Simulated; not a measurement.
# How well the gap of AlAs (F-43m) can be computed, part 2 of 2

Aim: a best estimate of the quasiparticle gap of AlAs (F-43m), with each correction and its cost laid out.

Density functionals, hybrids, G0W0, plane waves, PAW. Known limits of the many-body steps: not at the basis limit; no spin-orbit coupling; coarse k mesh.

So far. Step 11 (G0W0, 6×6×6 mesh, 291 empty bands, screening to 200 eV …): Against the run with 6×6×6 mesh, 135 empty bands, screening to 120 eV, PAW set soft_1 files, the gap moves by +0.08 eV. Step 12 (G0W0@PBE, 4×4×4 mesh, 135 empty bands, screening to 120 …): Against the run with 6×6×6 mesh, 135 empty bands, screening to 120 eV, PAW set soft_1 files, the gap moves by −0.05 eV, while the start moved by −0.02 eV.

In doubt: masses and optical values from hybrid runs of this build are listed as unsure (step 13), which bears on the screening that GW takes from such a start.

**13. G0W0@HSE06, 6×6×6 mesh, 135 empty bands, screening to 120 eV, PAW set soft_1 files**

One-shot GW remembers its start. Another functional's orbitals and levels show by how much.

This step: G0W0 on HSE06, plane waves, PAW; PAW set soft_1.

input.yaml reads:

```yaml
crystal:
  lattice:
    - [0.0, 2.8304, 2.8304]
    - [2.8304, 0.0, 2.8304]
    - [2.8304, 2.8304, 0.0]
  atoms:
    - { symbol: Al, position: [0.0, 0.0, 0.0] }
    - { symbol: As, position: [0.25, 0.25, 0.25] }
kpoints:
  mp_grid: { grid: [6, 6, 6] }
hamiltonian:
  xc: hse06
  pseudopotentials: { kind: paw, paw: { folder: soft_1 } }
scf:
  occupations: { method: fixed }
gw:
  n_empty_bands: 135
  ecut_chi: 120
  qp_bands: [v2, c2]
  qp_kpoints: band_edges
  screening: { model: contour_deformation }
```

The run is started by

```bash
$ dft run input.yaml --threads 3 --pin off --max-ram 92160MiB --backend cuda --events-out ev --progress --plain --runs-dir out --devices 1 --max-vram 13GiB
```

The job ended after 36 s (1 × NVIDIA H100 80GB HBM3 (shared by 6 runs) with 3 threads of AMD EPYC 7R13 (Zen 3), shared host; peak memory 1.3 GiB; 47 s of CPU time).

This step gave:

```yaml
bands_summed: 144
rpa_eps_infinity_on_this_mesh_eigenvalues: 7.545, 7.545, 7.545
plane_waves_in_the_screening_matrix: 137
g0w0_gap_on_the_mesh: 2.374 eV
k_of_the_valence_top: 0, 0, 0
k_of_the_conduction_bottom: 0, -0.5, -0.5
starting_gap_on_the_mesh: 2.080 eV
least_direct_g0w0_gap_on_the_computed_points: 3.458 eV
```

Against the run with 6×6×6 mesh, 135 empty bands, screening to 120 eV, PAW set soft_1 files on PBE, the gap moves by +0.30 eV, while the start moved by +0.64 eV.

**14. G0W0@PBE, 6×6×6 mesh, 135 empty bands, screening to 120 eV, plasmon pole, PAW set soft_1 files**

A plasmon pole stands in for the full frequency dependence of the screening; this run shows what that costs in accuracy.

This step: G0W0 on PBE, plane waves, PAW; PAW set soft_1.

Edit input.yaml of step 13 so:

```diff
@@ -11,3 +11,3 @@
 hamiltonian:
-  xc: hse06
+  xc: pbe
   pseudopotentials: { kind: paw, paw: { folder: soft_1 } }
@@ -20,2 +20,2 @@
   qp_kpoints: band_edges
-  screening: { model: contour_deformation }
+  screening: { model: godby_needs }
```

Run time: 14 s. Hardware: 1 × NVIDIA H100 80GB HBM3 (shared by 6 runs) with 3 threads; peak memory 1.3 GiB; 21 s of CPU time.

Numbers from this step:

```yaml
bands_summed: 144
plasmon_pole_fit_frequency: 23.39 eV
rpa_eps_infinity_on_this_mesh_eigenvalues: 10.13, 10.13, 10.13
plane_waves_in_the_screening_matrix: 137
g0w0_gap_on_the_mesh: 2.029 eV
k_of_the_valence_top: 0, 0, 0
k_of_the_conduction_bottom: 0, -0.5, -0.5
starting_gap_on_the_mesh: 1.442 eV
least_direct_g0w0_gap_on_the_computed_points: 3.047 eV
```

Against the run with 6×6×6 mesh, 135 empty bands, screening to 120 eV, PAW set soft_1 files, the gap moves by −0.05 eV.

**15. G0W0@PBE, 6×6×6 mesh, 135 empty bands, screening to 120 eV, hard PAW files**

Other atomic data (hard PAW) test the pseudisation: the cutoff goes from 420 to 900 eV and the valence electrons from 18 to 26, which opens shells that were frozen.

This step: G0W0 on PBE, plane waves, PAW.

input.yaml, the sections that differ from step 14:

```yaml
hamiltonian:
  xc: pbe
  pseudopotentials: { kind: paw, source: dft }
gw:
  n_empty_bands: 135
  ecut_chi: 120
  qp_bands: [v2, c2]
  qp_kpoints: band_edges
  screening: { model: contour_deformation }
# crystal, kpoints, scf: as in step 14
```

Elapsed: 27 s, on 1 × NVIDIA H100 80GB HBM3 (shared by 6 runs) with 3 threads; peak memory 1.2 GiB.

Numbers from this step:

```
bands summed                                 : 148
RPA ε∞ on this mesh (eigenvalues)            : 10.18, 10.18, 10.18
plane waves in the screening matrix          : 137
G0W0 gap on the mesh                         : 2.068 eV
k of the valence top                         : 0, 0, 0
k of the conduction bottom                   : 0, -0.5, -0.5
starting gap on the mesh                     : 1.440 eV
least direct G0W0 gap on the computed points : 3.008 eV
```

Against the run with 6×6×6 mesh, 135 empty bands, screening to 120 eV, PAW set soft_1 files, the gap moves by −0.010 eV.

**16. The ladder**

Times are wall times on 1 × NVIDIA H100 80GB HBM3 (shared by 6 runs) with 3 threads of AMD EPYC 7R13 (Zen 3), shared host, good to a factor of about two. G0W0 rows are gaps on the mesh, lowered by the amount that the mesh misses the start's edges, a rough step that assumes the same correction there.

```tsv
level	gap (eV)	least direct gap (eV)	time
PBE	1.45	2.06	9.4 s
LDA	1.35	1.85	7.6 s
PBE+SOC	1.35	1.96	8.2 s
HSE06	2.09	2.99	9.5 s
PBE0	2.77	3.66	9 s
DDH-PBE0	1.99	2.73	20 s
G0W0@PBE (47 empty bands)	1.85	-	20 s
G0W0@PBE (135 empty bands)	2.08	-	27 s
G0W0@PBE (291 empty bands)	2.16	-	33 s
G0W0@PBE (135 empty bands, 4×4×4)	2.03	-	11 s
G0W0@HSE06 (135 empty bands)	2.37	-	36 s
G0W0@PBE (135 empty bands, plasmon pole)	2.03	-	14 s
G0W0@PBE (135 empty bands, hard PAW)	2.07	-	27 s
```

**17. Adding up the best estimate**

```tsv
term	eV	running total (eV)
G0W0 on the mesh, top rung	2.162	2.162
to the limit, by a line in one over the bands through the two top rungs	+0.077	2.239
spin-orbit change, from PBE	−0.098	2.141
```

Changes that are not added in, each against a run with equal bands and cutoff:

```tsv
change	eV
the coarser 4×4×4 mesh (change of the correction alone)	−0.03
start HSE06	+0.30
plasmon pole in place of full frequency	−0.05
hard PAW files	−0.01
```

**18. Outcome**

| Item | Value |
| --- | --- |
| PBE gap | 1.45 eV, indirect |
| HSE06 | 2.09 eV |
| PBE0 | 2.77 eV |
| DDH-PBE0 | 1.99 eV |
| G0W0, top rung on the mesh | 2.16 eV |
| best estimate, G0W0@PBE with spin-orbit change | 2.14 eV |
| GW settings of the top rung | 6×6×6 mesh, 291 empty bands, screening to 200 eV, PAW set soft_1 files |
| known limits | one-shot GW, static lattice |

What this shows: The best estimate for G0W0@PBE is 2.14 eV, indirect by PBE+SOC, against 1.35 eV at the start (both with spin-orbit coupling). The pair of rungs below gives a limit −0.01 eV away. Of the changes left open the largest, +0.30 eV, comes from starting at HSE06. Among the functionals HSE06 comes nearest: −0.15 eV from the estimate without its spin-orbit term (2.24 eV). That ranking leans on the start chosen for G0W0. The RPA ε∞ on the GW mesh averages 10.1 against 9.3 from perturbation theory, which takes a denser mesh of its own: the GW mesh overstates the screening, which tends to leave the correction low. All runs took 4.1 min, 68 % of it in G0W0. Against experiment, by the best estimate: the direct gap of 2.94 eV lies −0.07 eV from the measured 3.018 eV (direct, 300 K, quoted 2023). An exciton line or allowed optical edge lies below the quasiparticle gap by the binding energy; a forbidden edge can push the onset above it. The calculation has static nuclei and no excitons; a measured gap holds zero-point and thermal motion, which mostly lowers it.

[Paths, hosts, dates, memory and timing lines, banners, echoed tables and standing remarks are left out of the program output.]

[Logs are printed without paths, hosts, clocks, repeated set-up lines and the standing remarks that a program may print on its own settings, such as how far it seeks lower states.]

[Runs of the session that timed out or met a known fault of the program may be left out.]

[Cells called generated may have been cut or substituted from an entry of the Crystallography Open Database or the Materials Project.]

[Hosts, paths, dates, database ids (printed as entryN), source tags and the programs' standing remarks are cut or masked in the printed files.]
